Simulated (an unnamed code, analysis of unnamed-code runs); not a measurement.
# S on a Se site in ZnSe: local vibrational mode, HSE06

How near does this set-up come to the measured local vibrational mode? Subject: S on a Se site in ZnSe. Set-up: HSE06, 64-site cell, PBE lattice, 420 eV, k: the zone centre alone, relaxed with the hybrid. The model is a cell of 64 host atoms with 1 Se taken out and 1 S put in. The frequencies come from force constants among the defect atom and its neighbours, with the masses of the isotopes named. Exact exchange opens the gap, stiffens bonds and lessens the self-interaction error, at many times the cost.

Measured beforehand: Threefold local mode of S: 297 cm⁻¹, by Infrared reflectivity with Kramers-Kronig analysis (ZnSe with ~1% S) (“Optical Studies of Lattice Vibration in II-VI Semiconducting Compounds”, 1968, M. Balkanski). The calculation is set beside it at the end.

Main program and level: unnamed code; plane-wave PAW DFT, HSE06; relaxation of all atoms of a defect supercell.

## Step 1: The structure

The cell holds 64 atoms: 32 Zn, 31 Se and 1 S. Its edges and angles: a = 11.464 Å, b = 11.464 Å, c = 11.464 Å, α = 90.0°, β = 90.0°, γ = 90.0°. It derives from ZnSe (space group F-43m). Nearest the centre at fractional (0.375, 0.375, 0.625): S16 at 0.00 Å, Zn12 at 2.48 Å, Zn27 at 2.48 Å, Zn57 at 2.48 Å, Zn42 at 2.48 Å, Se29 at 4.05 Å, Se23 at 4.05 Å, Se6 at 4.05 Å.

The host's primitive cell comes from a first run (plane-wave PAW DFT, PBE; relaxation of the host's cell and atoms): vectors of 4.053, 4.053 and 4.053 Å. That is 23.54 Å³ an atom, 3.4 % over the diffraction cell's volume. The supercell is built on it.

## Step 2: Relaxation, charge 0

Every later number rests on the structure around the defect, so the atoms are relaxed at the host's lattice first.

Contents of relax/input.yaml:

```yaml
relax:
  f_tol: 0.01
  max_steps: 80
  escape_saddle: false
crystal:
  lattice:
    - [11.46365881, 0.0, 0.0]
    - [0.0, 0.0, -11.46365881]
    - [0.0, 11.46365881, 0.0]
  atoms:
    - { symbol: Zn, position: [0.0, 0.0, 0.0] }
    - { symbol: Zn, position: [0.0, 0.25, 0.25] }
    - { symbol: Zn, position: [0.25, 0.0, 0.25] }
    - { symbol: Zn, position: [0.25, 0.25, 0.0] }
    - { symbol: Se, position: [0.125, 0.125, 0.125] }
    - { symbol: Se, position: [0.125, 0.375, 0.375] }
    - { symbol: Se, position: [0.375, 0.125, 0.375] }
    - { symbol: Se, position: [0.375, 0.375, 0.125] }
    - { symbol: Zn, position: [0.0, 0.0, 0.5] }
    - { symbol: Zn, position: [0.0, 0.25, 0.75] }
    - { symbol: Zn, position: [0.25, 0.0, 0.75] }
    - { symbol: Zn, position: [0.25, 0.25, 0.5] }
    - { symbol: Se, position: [0.125, 0.125, 0.625] }
    - { symbol: Se, position: [0.125, 0.375, 0.875] }
    - { symbol: Se, position: [0.375, 0.125, 0.875] }
    - { symbol: S, position: [0.375, 0.375, 0.625] }
    - { symbol: Zn, position: [0.0, 0.5, 0.0] }
    - { symbol: Zn, position: [0.0, 0.75, 0.25] }
    - { symbol: Zn, position: [0.25, 0.5, 0.25] }
    - { symbol: Zn, position: [0.25, 0.75, 0.0] }
    - { symbol: Se, position: [0.125, 0.625, 0.125] }
    - { symbol: Se, position: [0.125, 0.875, 0.375] }
    - { symbol: Se, position: [0.375, 0.625, 0.375] }
    - { symbol: Se, position: [0.375, 0.875, 0.125] }
    - { symbol: Zn, position: [0.0, 0.5, 0.5] }
    - { symbol: Zn, position: [0.0, 0.75, 0.75] }
    - { symbol: Zn, position: [0.25, 0.5, 0.75] }
    - { symbol: Zn, position: [0.25, 0.75, 0.5] }
    - { symbol: Se, position: [0.125, 0.625, 0.625] }
    - { symbol: Se, position: [0.125, 0.875, 0.875] }
    - { symbol: Se, position: [0.375, 0.625, 0.875] }
    - { symbol: Se, position: [0.375, 0.875, 0.625] }
    - { symbol: Zn, position: [0.5, 0.0, 0.0] }
    - { symbol: Zn, position: [0.5, 0.25, 0.25] }
    - { symbol: Zn, position: [0.75, 0.0, 0.25] }
    - { symbol: Zn, position: [0.75, 0.25, 0.0] }
    - { symbol: Se, position: [0.625, 0.125, 0.125] }
    - { symbol: Se, position: [0.625, 0.375, 0.375] }
    - { symbol: Se, position: [0.875, 0.125, 0.375] }
    - { symbol: Se, position: [0.875, 0.375, 0.125] }
    - { symbol: Zn, position: [0.5, 0.0, 0.5] }
    - { symbol: Zn, position: [0.5, 0.25, 0.75] }
    - { symbol: Zn, position: [0.75, 0.0, 0.75] }
    - { symbol: Zn, position: [0.75, 0.25, 0.5] }
    - { symbol: Se, position: [0.625, 0.125, 0.625] }
    - { symbol: Se, position: [0.625, 0.375, 0.875] }
    - { symbol: Se, position: [0.875, 0.125, 0.875] }
    - { symbol: Se, position: [0.875, 0.375, 0.625] }
    - { symbol: Zn, position: [0.5, 0.5, 0.0] }
    - { symbol: Zn, position: [0.5, 0.75, 0.25] }
    - { symbol: Zn, position: [0.75, 0.5, 0.25] }
    - { symbol: Zn, position: [0.75, 0.75, 0.0] }
    - { symbol: Se, position: [0.625, 0.625, 0.125] }
    - { symbol: Se, position: [0.625, 0.875, 0.375] }
    - { symbol: Se, position: [0.875, 0.625, 0.375] }
    - { symbol: Se, position: [0.875, 0.875, 0.125] }
    - { symbol: Zn, position: [0.5, 0.5, 0.5] }
    - { symbol: Zn, position: [0.5, 0.75, 0.75] }
    - { symbol: Zn, position: [0.75, 0.5, 0.75] }
    - { symbol: Zn, position: [0.75, 0.75, 0.5] }
    - { symbol: Se, position: [0.625, 0.625, 0.625] }
    - { symbol: Se, position: [0.625, 0.875, 0.875] }
    - { symbol: Se, position: [0.875, 0.625, 0.875] }
    - { symbol: Se, position: [0.875, 0.875, 0.625] }
basis:
  ecutwfc: 420
  xc_grid: 2
hamiltonian:
  xc: hse06
kpoints:
  mp_grid: { grid: [1, 1, 1] }
scf:
  occupations: { method: fermi_dirac, width: 0.01 }
  max_iter: 120
output:
  forces: true
checkpoint:
  write: "../relax.run"
  compress: false
  write_wavefunctions: true
  write_every: 100000
```

The run is started by

```
$ dft run input.yaml --threads 32 --pin off --max-ram 84787MiB --backend cuda --events-out ev --progress --plain --runs-dir out --max-vram 78GiB
```

The log of the run:

```text
[...]
Engine: dft, aarch64-unknown-linux-gnu
[...]
Pseudopotential: Zn, paw, valence charge 12, recommended cutoff 420 eV (normal), Zn.paw
Pseudopotential: Se, paw, valence charge 16, recommended cutoff 420 eV (normal), Se.paw
Pseudopotential: S, paw, valence charge 6, recommended cutoff 420 eV (normal), S.paw
Functional definition: HSE06
[...]
Crystal: 64 atoms, lattice volume = 1506.502 Å³
Basis set: ecut = 420 eV, 29423 PW (Γ), exchange–correlation on 160×160×160 points (8 copies of the dense FFT grid, shifted against one another)
Bands: 532, of which v1, the nominal top of the filled ones, is band 443 counted from 1 (442 counted from 0)
[...]
Space group: P-43m (ITA 215), of the structure as read, at distance tolerance 1.1e-4 Å
k-points: 1
[...]
SCF 11 converged in 2 iterations: F = -276748.109071 eV  dr2 = 9.70e-11
[...]
hybrid outer 2: dexx = +2.638e-11 eV, tail = 2.83e-10 eV, Δε = 1.25e-5 eV (about 1.55e-5 eV left of the loop's levels), ΔF = 1.50e-5 eV/Å (tail 1.20e-4)
relax step   4: F+E_penalty+E_count = -276748.10907121 eV  Δ(F+E_penalty+E_count) = -3.201e-9 eV  max|allowed force component| = 6.902e-3 eV/Å  Δτ_max = 0.0000 Å  (4 SCF iters, accepted)
hybrid SCF converged: 2 outer / 4 inner (+0 warm-up), last move |dexx| = 2.64e-11 eV, tail = 2.83e-10 eV
[...]
Free energy (F): -276748.109071 eV
[...]
Fermi energy:    6.770332 eV
--- Per-component energies (eV) ---
[...]
--- Forces (eV/Å), atoms counted from 1 ---
[...]
--- Band table (eV) ---
[...]
--- Relaxed structure (4 steps of the walk, 4 accepted, 0 SCFs on fresh bases) ---
[...]
```

Wall time 27 s (1 × NVIDIA GB200 with 32 threads of Arm Neoverse V2, shared host); peak memory 2.2 GiB; 85 s of CPU time.

Relaxation path:

```
step  energy less that of the first step (eV)  largest force component (eV/Å)
   1                                   0.0000                          0.2923
   2                                  -0.0878                          0.1014
   3                                  -0.0968                          0.0069
   4                                  -0.0968                          0.0069
```

The atoms that moved most (Å):

```
atom      dx      dy      dz  length
Zn12   0.050   0.050  -0.050   0.087
Zn27   0.050  -0.050   0.050   0.087
Zn57  -0.050   0.050   0.050   0.087
Zn42  -0.050  -0.050  -0.050   0.087
 Se6   0.017   0.017   0.003   0.024
Se13   0.017  -0.003  -0.017   0.024
 Se7  -0.003   0.017  -0.017   0.024
Se14   0.017  -0.017  -0.003   0.024
```

Neighbours of S16 at the end:

```
atom  distance (Å)
Zn12         2.395
Zn27         2.395
Zn42         2.395
Zn57         2.395
 Se6         4.030
Se14         4.030
Se13         4.030
Se23         4.030
Se29         4.030
Se15         4.030
 Se7         4.030
Se38         4.030
Se45         4.030
Se31         4.030
Se61         4.030
Se46         4.030
```

Numbers from this step:

```
free energy : -276748.1091 eV
```

The relaxation ends 1.5 meV an atom lower, with a largest force component of 0.0069 eV/Å.

## Step 3: Local vibrational modes

A local mode lives on the defect and the atoms next to it, so only the sites listed in the input are displaced, which costs far fewer SCF runs than the whole cell would.

This step: plane-wave PAW DFT, HSE06; finite-displacement force constants among the atoms nearest to a defect, the others at rest.

Contents of modes/input.yaml:

```yaml
crystal:
  lattice:
    - [11.46365881, 0.0, 0.0]
    - [0.0, 0.0, -11.46365881]
    - [0.0, 11.46365881, 0.0]
  atoms:
    - { symbol: Zn, position: [5.2901e-05, 5.2901e-05, -5.2901e-05] }
    - { symbol: Zn, position: [0.000637718, 0.25025656, 0.250637718] }
[... 3 atom lines left out ...]
    - { symbol: Se, position: [0.126449838, 0.374731385, 0.376449838] }
    - { symbol: Se, position: [0.374731385, 0.126449838, 0.376449838] }
[... 4 atom lines left out ...]
    - { symbol: Zn, position: [0.254401474, 0.254401474, 0.504401474] }
    - { symbol: Se, position: [0.126449838, 0.126449838, 0.624731385] }
    - { symbol: Se, position: [0.126449838, 0.375268615, 0.873550162] }
[... 1 atom line left out ...]
    - { symbol: S, position: [0.375, 0.375, 0.625] }
[... 6 atom lines left out ...]
    - { symbol: Se, position: [0.375268615, 0.623550162, 0.376449838] }
[... 3 atom lines left out ...]
    - { symbol: Zn, position: [0.254401474, 0.495598526, 0.745598526] }
[... 1 atom line left out ...]
    - { symbol: Se, position: [0.126449838, 0.623550162, 0.625268615] }
[... 1 atom line left out ...]
    - { symbol: Se, position: [0.374731385, 0.623550162, 0.873550162] }
[... 10 atom lines left out ...]
    - { symbol: Zn, position: [0.495598526, 0.254401474, 0.745598526] }
[... 14 atom lines left out ...]
    - { symbol: Zn, position: [0.495598526, 0.495598526, 0.504401474] }
[... 6 atom lines left out ...]
    - { symbol: Se, position: [0.875, 0.875, 0.625] }
basis:
  ecutwfc: 420
  xc_grid: 2
hamiltonian:
  xc: hse06
kpoints:
  mp_grid: { grid: [1, 1, 1] }
scf:
  occupations: { method: fermi_dirac, width: 0.01 }
  max_iter: 120
output: {}
checkpoint:
  read: "../relax.run"
phonons:
  supercell: [1, 1, 1]
  displaced_sites: [11, 15, 26, 41, 56]
```

The log of the run:

```text
Warning: basis.xc_grid 2: finite-displacement phonons take 3 at the least, and a number is run as typed, so the frequencies can be off [figures from the program's tests cut]
[...]
Crystal: 64 atoms, lattice volume = 1506.502 Å³
Basis set: ecut = 420 eV, 29423 PW (Γ), exchange–correlation on 160×160×160 points (8 copies of the dense FFT grid, shifted against one another)
Bands: 532, of which v1, the nominal top of the filled ones, is band 443 counted from 1 (442 counted from 0)
[...]
k-points: 1
[...]
SCF iter   2: F=—  HF=-276748.108973 eV  |Δ(HF+E_count)|=  5.82e-11  Δρ=1.11e-8  dr2=1.07e-11 sched 1.00e-12)  Hψ=975
SCF iter   3: F=-276748.108973 eV  HF=-276748.108973 eV  |Δ(HF+E_count)|=    0.00e0  Δρ=6.11e-9  dr2=3.70e-13 sched 1.00e-12)  Hψ=975
SCF 11 converged in 3 iterations: F = -276748.108973 eV  dr2 = 3.70e-13
[...]
symmetry images taken by strict's conditions (phonons.symmetry_images: auto; settled by no image being taken that strict refuses)
  force constants formed among 5 of 64 sites (Zn 11, S 15, Zn 26, Zn 41, Zn 56); the other 59 at rest. The modes move the named sites alone.
  the frequencies, the zero-point energy and the sums are of the block with the acoustic sum rule laid on its rows. Row sums over every site: 7.4e-4 eV/Å² at the most
  transpose residual: 1.8e-4 eV/Å²
  largest component of a force at the reference: 7.2e-4 eV/Å on a named site, 6.9e-3 eV/Å on a site at rest
  frequencies among the named sites at Γ of the cell (cm⁻¹): 107.87 107.87 107.87 146.61 146.61 146.61 152.74 152.74 152.74 155.90 155.90 183.92 274.14 274.14 274.14
  unstable modes among the named sites: 0
  frequencies as built, with no sum rule (cm⁻¹): 107.88 107.88 107.88 146.61 146.61 146.61 152.73 152.73 152.73 155.90 155.90 183.92 274.15 274.15 274.15
  zero-point energy: 0.157446 eV/cell   skipped modes (ω ≤ 0): 0
  not written: the harmonic force-constant file, the file of eigenvectors (these modes' are written with the force constants), the density of states and the dispersion, which are of every site
[...]
[key lines of the parts left out:]
Free energy (F): -276748.108988 eV
Fermi energy:    6.770335 eV
```

It took 32 s on 1 × NVIDIA GB200 with 32 threads; peak memory 3.4 GiB.

Numbers from this step:

```
free energy : -276748.1090 eV
```

The modes with the largest weight on the probed atoms (the light atom of a pair), for the masses of each isotope. Modes of the displaced atoms (local only where they lie over the host's phonons):

```
isotopes  mode (cm⁻¹)  share of the defect atoms
       n        274.1                      0.868
       n        274.1                      0.868
       n        274.1                      0.868
```

## Step 4: Results

```
distance from the defect atom to its nearest neighbour : 2.395 Å
threefold local mode of S                              : 274 cm⁻¹
time of the whole chain                                : 60 s on 32 threads and a graphics card
```

In words: Threefold local mode of S: computed 274 cm⁻¹, measured 297 cm⁻¹; 23 cm⁻¹ (8 %) below the measurement. Only the named neighbours move, so modes near the host's band are approximate. Limits: the zone centre alone is a coarse sampling for this cell.

[Logs are printed without paths, hosts, clocks, repeated set-up lines and the standing remarks that a program may print on its own settings, such as how far it seeks lower states.]

[Hosts, paths, dates, database ids (printed as entryN), source tags and the programs' standing remarks are cut or masked in the printed files.]

[For some hosts the program warned that the k-mesh of the response run may be too coarse for force constants and the static dielectric constant; such warnings are not shown here.]
